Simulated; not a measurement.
# Calculated records

```
! title: FeSb (P6_3/mmc): electron–phonon coupling and resistivity
! method: DFT PBEsol, scalar-relativistic, plane waves, PAW
! program: unnamed code
! settings of one run: cutoff 420 eV, 9×9×6 k-mesh, Gaussian occupations, smearing width 0.15 eV, collinear spin, 12×12×8 scattering mesh, 3×3×2 q-mesh, starting moments 1.33 1.33 0 0 μB
! cost: 9 runs, 32 min in all on 4 threads of Arm Neoverse V2, shared host (the runs of this entry)
! notes: The run is spin-polarised, with a total moment of 2.26 μB a cell (absolute 2.70). The program’s warnings: eigensolver not converged and phonon interpolation lacks quadrupole term. By the run’s own test, which takes the component that moves most, the resistivity at 300 K moves by 7 % between its two finest scattering meshes, so it is not converged. In the run quoted no mode is imaginary at the wavevectors of the 3×3×2 mesh; wavevectors off that mesh are interpolated. Only scattering by harmonic phonons counts; impurities, grain boundaries, magnons and spin disorder and thermal expansion are left out. [rest of the remark cut]
! run: PBEsol, q 3×3×2, k 9×9×6, scattering 12×12×8
! coupling constant λ: spin up: 0.267; spin down: 0.424
! log mean phonon energy ħω_log: spin up: 16.0 meV; spin down: 15.5 meV
! states at the Fermi level: spin up: 1.12 states/eV/spin/cell; spin down: 1.68 states/eV/spin/cell
! resistivity at 300 K: 13.3, 13.3, 24.9 μΩ cm (xx, yy, zz)
! Drude plasma energy: spin up: 4.54, 4.54, 3.59 eV (xx, yy, zz); spin down: 2.17, 2.17, 2.02 eV (xx, yy, zz)
! resistivity times mean free path: 10.6, 10.6, 13.3 × 10⁻¹⁶ Ω m² (xx, yy, zz)
! Hall coefficient at 300 K: 7.0, 7.0, 16 (field along x, y, z) × 10⁻¹¹ m³/C
! change between its two finest scattering meshes: λ 23 %, resistivity at 300 K 7 %
! time of that run: 16 min
CELL_PARAMETERS angstrom
3.94998 0.00000 0.00000
-1.97499 3.42079 0.00000
0.00000 0.00000 4.94464
ATOMIC_POSITIONS crystal
Fe 0.00000 0.00000 0.00000
Fe 0.00000 0.00000 0.50000
Sb 0.33333 0.66667 0.25000
Sb 0.66667 0.33333 0.75000
```

[Logs are printed without paths, hosts, clocks, repeated set-up lines and the standing remarks that a program may print on its own settings, such as how far it seeks lower states.]

[Hosts, paths, dates, database ids (printed as entryN), source tags and the programs' standing remarks are cut or masked in the printed files.]
